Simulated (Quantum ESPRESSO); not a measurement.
## Bands by layer and vacuum level of monolayer T-VS2

Wanted: the bands by layer, the work function or ionisation potential, and valence spectra of monolayer T-VS2.

Method: DFT, PBEsol, plane waves, ultrasoft GBRV pseudopotentials, scalar-relativistic, in Quantum ESPRESSO 7.5.

## Step 1: Starting point

The structure is trigonal, space group R-3m (No. 166). The conventional cell has a = 3.269 Å, b = 3.269 Å, c = 18.424 Å, α = 90.00°, β = 90.00°, γ = 120.00°. V has 6 S at 2.36 Å nearest. Nearest to S lie 3 V at 2.36 Å. Farther neighbours and most contacts between anions are not listed.

## Step 2: The crystal that the slab is cut from

The crystal itself, as given and without relaxation, is the reference for what the surface changes.

Contents of scf.in:

```
&control
  calculation = 'scf'
  prefix = 'pes'
  outdir = './tmp'
  pseudo_dir = './pp'
  tprnfor = .true.
  tstress = .true.
/
&system
  ibrav = 0
  nat = 3
  ntyp = 2
  ecutwfc = 40.0
  ecutrho = 200.0
  occupations = 'smearing'
  nbnd = 17
  smearing = 'fd'
  degauss = 0.00367
  nspin = 2
  starting_magnetization(1) = 0.154
/
&electrons
  conv_thr = 3e-09
  mixing_beta = 0.3
  electron_maxstep = 120
/
ATOMIC_SPECIES
V 50.9415 v_pbesol_v1.4.uspp.F.UPF
S 32.0600 s_pbesol_v1.4.uspp.F.UPF
CELL_PARAMETERS angstrom
 1.634274942 0.943549078 6.141342118
 -1.634274942 0.943549078 6.141342118
 0.000000000 -1.887098155 6.141342118
ATOMIC_POSITIONS crystal
V 0.000000000 0.000000000 0.000000000
S 0.256093370 0.256093370 0.256093370
S 0.743906630 0.743906630 0.743906630
K_POINTS automatic
8 8 8 0 0 0
```

Command:

```
> OMP_NUM_THREADS=1 mpirun -n 8 pw.x -nk 8 -in scf.in > scf.out
```

Output:

```text
Program PWSCF v.7.5 starts

     This program is part of the open-source Quantum ESPRESSO suite
     for quantum simulation of materials; please cite
         "P. Giannozzi et al., J. Phys.:Condens. Matter 21 395502 (2009);
         "P. Giannozzi et al., J. Phys.:Condens. Matter 29 465901 (2017);
         "P. Giannozzi et al., J. Chem. Phys. 152 154105 (2020);
          URL
     in publications or presentations arising from this work. More details at

     Parallel version (MPI & OpenMP), running on       8 processor cores
     Number of MPI processes:                 8
     Threads/MPI process:                     1

     MPI processes distributed on     1 nodes
     7346 MiB available memory on the printing compute node when the environment starts

     Current dimensions of program PWSCF are:
     Max number of different atomic species (ntypx) = 10
     Max number of k-points (npk) =  40000
     Max angular momentum in pseudopotentials (lmaxx) =  4
     Message from routine setup:
     using ibrav=0 with symmetry is DISCOURAGED, use correct ibrav instead

     K-points division:     npool     =       8
     Subspace diagonalization in iterative solution of the eigenvalue problem:
     a serial algorithm will be used

     G-vector sticks info
     --------------------
     sticks:   dense  smooth     PW     G-vecs:    dense   smooth      PW
     Sum        1149     935    313                18269    13163    2577

     Using Slab Decomposition

     bravais-lattice index     =            0
     lattice parameter (alat)  =      12.1410  a.u.
     unit-cell volume          =     383.4430 (a.u.)^3
     number of atoms/cell      =            3
     number of atomic types    =            2
     number of electrons       =        25.00
     number of Kohn-Sham states=           17
     kinetic-energy cutoff     =      40.0000  Ry
     charge density cutoff     =     200.0000  Ry
     scf convergence threshold =      3.0E-09
     mixing beta               =       0.3000
     number of iterations used =            8  plain     mixing
     Exchange-correlation= SLA  PW   PSX  PSC
                           (   1   4  10   8   0   0   0)

     celldm(1)=  12.140990  celldm(2)=   0.000000  celldm(3)=   0.000000
     celldm(4)=   0.000000  celldm(5)=   0.000000  celldm(6)=   0.000000

     crystal axes: (cart. coord. in units of alat)
               a(1) = (   0.254372   0.146862   0.955890 )
               a(2) = (  -0.254372   0.146862   0.955890 )
               a(3) = (   0.000000  -0.293724   0.955890 )

     reciprocal axes: (cart. coord. in units 2 pi/alat)
               b(1) = (  1.965623  1.134853  0.348715 )
               b(2) = ( -1.965623  1.134853  0.348715 )
               b(3) = (  0.000000 -2.269705  0.348715 )

     PseudoPot. # 1 for V  read from file:
     ./pp/v_pbesol_v1.4.uspp.F.UPF
     Pseudo is Ultrasoft + core correction, Zval = 13.0
     Generated by new atomic code, or converted to UPF format
     Using radial grid of  853 points,  6 beta functions with:
                l(1) =   0
                l(2) =   0
                l(3) =   1
                l(4) =   1
                l(5) =   2
                l(6) =   2
     Q(r) pseudized with  8 coefficients,  rinner =    1.100   1.100   1.100
                                                       1.100   1.100

     PseudoPot. # 2 for S  read from file:
     ./pp/s_pbesol_v1.4.uspp.F.UPF
     Pseudo is Ultrasoft + core correction, Zval =  6.0
     Generated by new atomic code, or converted to UPF format
     Using radial grid of  907 points,  6 beta functions with:
                l(1) =   0
                l(2) =   0
                l(3) =   1
                l(4) =   1
                l(5) =   2
                l(6) =   2
     Q(r) pseudized with  8 coefficients,  rinner =    1.300   1.300   1.300
                                                       1.300   1.300

     atomic species   valence    mass     pseudopotential
     V                13.00    50.94150     V ( 1.00)
     S                 6.00    32.06000     S ( 1.00)

     Starting magnetic structure
     atomic species   magnetization
     V               0.154
     S               0.000

     12 Sym. Ops., with inversion, found

   Cartesian axes

     site n.     atom                  positions (alat units)
         1        V      tau(   1) = (   0.0000000   0.0000000   0.0000000  )
         2        S      tau(   2) = (  -0.0000000   0.0000000   0.7343915  )
         3        S      tau(   3) = (   0.0000000   0.0000000   2.1332794  )

     number of k points=    65  Fermi-Dirac smearing, width (Ry)=  0.0037
                       cart. coord. in units 2pi/alat
        k(    1) = (   0.0000000   0.0000000   0.0000000), wk =   0.0019531
        k(    2) = (   0.0000000  -0.2837132   0.0435894), wk =   0.0117188
        k(    3) = (   0.0000000  -0.5674263   0.0871788), wk =   0.0117188
        k(    4) = (   0.0000000  -0.8511395   0.1307681), wk =   0.0117188
        k(    5) = (   0.0000000   1.1348527  -0.1743575), wk =   0.0058594
        k(    6) = (  -0.2457028  -0.1418566   0.0871788), wk =   0.0117188
        k(    7) = (  -0.2457028  -0.4255698   0.1307681), wk =   0.0234375
        k(    8) = (  -0.2457028  -0.7092829   0.1743575), wk =   0.0234375
        k(    9) = (  -0.2457028   1.2767093  -0.1307681), wk =   0.0234375
        k(   10) = (  -0.2457028   0.9929961  -0.0871788), wk =   0.0234375
        k(   11) = (  -0.2457028   0.7092829  -0.0435894), wk =   0.0234375
        k(   12) = (  -0.2457028   0.4255698  -0.0000000), wk =   0.0117188
        k(   13) = (  -0.4914056  -0.2837132   0.1743575), wk =   0.0117188
        k(   14) = (  -0.4914056  -0.5674263   0.2179469), wk =   0.0234375
        k(   15) = (  -0.4914056   1.4185659  -0.0871788), wk =   0.0234375
        k(   16) = (  -0.4914056   1.1348527  -0.0435894), wk =   0.0234375
[...]
k(   58) = (   1.4742169   0.2837132  -0.1743575), wk =   0.0117188
        k(   59) = (   1.2285141   0.7092829  -0.1743575), wk =   0.0117188
        k(   60) = (  -0.0000000   0.0000000   0.3923044), wk =   0.0039062
        k(   61) = (  -0.0000000   1.9859922   0.0871788), wk =   0.0117188
        k(   62) = (  -0.0000000   1.7022790   0.1307681), wk =   0.0117188
        k(   63) = (   1.7199197   0.9929961  -0.2179469), wk =   0.0117188
        k(   64) = (   1.7199197   0.7092829  -0.1743575), wk =   0.0117188
        k(   65) = (   0.0000000   0.0000000  -0.5230726), wk =   0.0019531

[...]
total magnetization       =     0.84 Bohr mag/cell
     absolute magnetization    =     1.24 Bohr mag/cell

     iteration #  5     ecut=    40.00 Ry     beta= 0.30
     Davidson diagonalization with overlap
     ethr =  2.13E-05,  avg # of iterations =  2.2

     negative rho (up, down):  1.203E-04 1.311E-03

     total cpu time spent up to now is       27.5 secs

     total energy              =    -193.20191114 Ry
     estimated scf accuracy    <       0.00079186 Ry

     total magnetization       =     0.74 Bohr mag/cell
     absolute magnetization    =     1.07 Bohr mag/cell

     iteration #  6     ecut=    40.00 Ry     beta= 0.30
     Davidson diagonalization with overlap
     ethr =  3.17E-06,  avg # of iterations =  2.9

     negative rho (up, down):  1.383E-04 1.206E-03

     total cpu time spent up to now is       32.3 secs

     total energy              =    -193.20221957 Ry
     estimated scf accuracy    <       0.00036638 Ry

     total magnetization       =     0.72 Bohr mag/cell
     absolute magnetization    =     1.03 Bohr mag/cell

     iteration #  7     ecut=    40.00 Ry     beta= 0.30
     Davidson diagonalization with overlap
     ethr =  1.47E-06,  avg # of iterations =  2.3

     negative rho (up, down):  1.400E-04 1.190E-03

     total cpu time spent up to now is       37.1 secs

     total energy              =    -193.20259248 Ry
     estimated scf accuracy    <       0.00008870 Ry

     total magnetization       =     0.66 Bohr mag/cell
     absolute magnetization    =     0.90 Bohr mag/cell

     iteration #  8     ecut=    40.00 Ry     beta= 0.30
     Davidson diagonalization with overlap
     ethr =  3.55E-07,  avg # of iterations =  2.1

     negative rho (up, down):  1.892E-04 1.077E-03

     total cpu time spent up to now is       41.5 secs

     total energy              =    -193.20257120 Ry
     estimated scf accuracy    <       0.00003952 Ry

     total magnetization       =     0.65 Bohr mag/cell
     absolute magnetization    =     0.88 Bohr mag/cell

     iteration #  9     ecut=    40.00 Ry     beta= 0.30
     Davidson diagonalization with overlap
     ethr =  1.58E-07,  avg # of iterations =  3.5

     negative rho (up, down):  1.672E-04 1.094E-03

     total cpu time spent up to now is       46.9 secs

     total energy              =    -193.20273464 Ry
     estimated scf accuracy    <       0.00000626 Ry

     total magnetization       =     0.62 Bohr mag/cell
     absolute magnetization    =     0.78 Bohr mag/cell

     iteration # 10     ecut=    40.00 Ry     beta= 0.30
     Davidson diagonalization with overlap
     ethr =  2.50E-08,  avg # of iterations =  2.6

     negative rho (up, down):  1.816E-04 1.080E-03

     total cpu time spent up to now is       51.7 secs

     total energy              =    -193.20273946 Ry
     estimated scf accuracy    <       0.00000547 Ry

     total magnetization       =     0.62 Bohr mag/cell
     absolute magnetization    =     0.80 Bohr mag/cell

     iteration # 11     ecut=    40.00 Ry     beta= 0.30
     Davidson diagonalization with overlap
     ethr =  2.19E-08,  avg # of iterations =  2.3

     negative rho (up, down):  1.834E-04 1.079E-03

     total cpu time spent up to now is       56.4 secs

     total energy              =    -193.20274651 Ry
     estimated scf accuracy    <       0.00000047 Ry

     total magnetization       =     0.62 Bohr mag/cell
     absolute magnetization    =     0.78 Bohr mag/cell

     iteration # 12     ecut=    40.00 Ry     beta= 0.30
     Davidson diagonalization with overlap
     ethr =  1.88E-09,  avg # of iterations =  3.3

     negative rho (up, down):  1.835E-04 1.079E-03

     total cpu time spent up to now is       61.4 secs

     total energy              =    -193.20274671 Ry
     estimated scf accuracy    <       0.00000010 Ry

     total magnetization       =     0.62 Bohr mag/cell
     absolute magnetization    =     0.78 Bohr mag/cell

     iteration # 13     ecut=    40.00 Ry     beta= 0.30
     Davidson diagonalization with overlap
     ethr =  3.86E-10,  avg # of iterations =  3.5

     negative rho (up, down):  1.830E-04 1.079E-03

     total cpu time spent up to now is       67.0 secs

     total energy              =    -193.20274689 Ry
     estimated scf accuracy    <       0.00000003 Ry

     total magnetization       =     0.62 Bohr mag/cell
     absolute magnetization    =     0.77 Bohr mag/cell

     iteration # 14     ecut=    40.00 Ry     beta= 0.30
     Davidson diagonalization with overlap
     ethr =  1.34E-10,  avg # of iterations =  2.0

     negative rho (up, down):  1.824E-04 1.080E-03

     total cpu time spent up to now is       71.2 secs

     total energy              =    -193.20274689 Ry
     estimated scf accuracy    <          7.8E-09 Ry

     total magnetization       =     0.62 Bohr mag/cell
     absolute magnetization    =     0.77 Bohr mag/cell

     iteration # 15     ecut=    40.00 Ry     beta= 0.30
     Davidson diagonalization with overlap
     ethr =  3.13E-11,  avg # of iterations =  3.3

     negative rho (up, down):  1.825E-04 1.079E-03

     total cpu time spent up to now is       76.5 secs

     total energy              =    -193.20274690 Ry
     estimated scf accuracy    <          4.0E-09 Ry

     total magnetization       =     0.62 Bohr mag/cell
     absolute magnetization    =     0.77 Bohr mag/cell

     iteration # 16     ecut=    40.00 Ry     beta= 0.30
     Davidson diagonalization with overlap
     ethr =  1.58E-11,  avg # of iterations =  1.4

     negative rho (up, down):  1.826E-04 1.079E-03

     Magnetic moment per site  (integrated on atomic sphere of radius R)
     atom   1 (R=0.152)  charge= 10.6794  magn=  0.5535
     atom   2 (R=0.152)  charge=  3.9616  magn= -0.0240
     atom   3 (R=0.152)  charge=  3.9616  magn= -0.0240

     total cpu time spent up to now is       80.4 secs

     End of self-consistent calculation

     Number of k-points >= 100: set verbosity='high' to print the bands.

     the Fermi energy is     7.7630 ev

!    total energy              =    -193.20274690 Ry
     estimated scf accuracy    <          7.6E-11 Ry
     smearing contrib. (-TS)   =      -0.00067645 Ry
     internal energy E=F+TS    =    -193.20207045 Ry

     The total energy is F=E-TS. E is the sum of the following terms:
     one-electron contribution =    -125.24180334 Ry
     hartree contribution      =      70.64799982 Ry
     xc contribution           =     -36.07278257 Ry
     ewald contribution        =    -102.53548436 Ry

     total magnetization       =     0.62 Bohr mag/cell
     absolute magnetization    =     0.77 Bohr mag/cell

     convergence has been achieved in  16 iterations

     negative rho (up, down):  1.826E-04 1.079E-03

     Forces acting on atoms (cartesian axes, Ry/au):

     atom    1 type  1   force =     0.00000000    0.00000000    0.00000000
     atom    2 type  2   force =    -0.00000000   -0.00000000    0.00337486
     atom    3 type  2   force =    -0.00000000    0.00000000   -0.00337486

     Total force =     0.004773     Total SCF correction =     0.000013

     Computing stress (Cartesian axis) and pressure

     negative rho (up, down):  1.826E-04 1.079E-03
          total   stress  (Ry/bohr**3)                   (kbar)     P=      -53.57
  -0.00050193  -0.00000000  -0.00000000          -73.84       -0.00       -0.00
  -0.00000000  -0.00050193   0.00000000           -0.00      -73.84        0.00
   0.00000000   0.00000000  -0.00008863            0.00        0.00      -13.04

     XML data file, charge density, pseudopotentials, collected wavefunctions

     Called by init_run:

     Called by electrons:

     Called by c_bands:

     Called by *egterg:

     Called by h_psi:
                                        0.00s GPU  (     951 calls)

     General routines

     Parallel routines

=------------------------------------------------------------------------------=
   JOB DONE.
=------------------------------------------------------------------------------=
```

Elapsed: 82 s, on 8 MPI ranks of Arm Neoverse N1, shared host.

Numbers from this step:

```yaml
free_energy: -2628.6573 eV
fermi_energy: 7.763 eV
pressure: -5.357 GPa
absolute_magnetization: 0.77 μB
magnetization: 0.62 μB
site_moments: 0.5535, -0.024, -0.024 μB
```

At this lattice the functional leaves a pressure of -5.4 GPa, which narrows the bands against the functional's own equilibrium.

The run ends at a pressure of -5.36 GPa, with forces up to 0.087 eV/Å.

[end of part 1 of 5]

[Logs are printed without paths, hosts, clocks, repeated set-up lines and the standing remarks that a program may print on its own settings, such as how far it seeks lower states.]

[Hosts, paths, dates, database ids (printed as entryN), source tags and the programs' standing remarks are cut or masked in the printed files.]

[Maps of the electrostatic potential energy from the unnamed code leave out the sawtooth potential of an applied field or a dipole correction, so their vacuum need not be flat; work functions include it.]
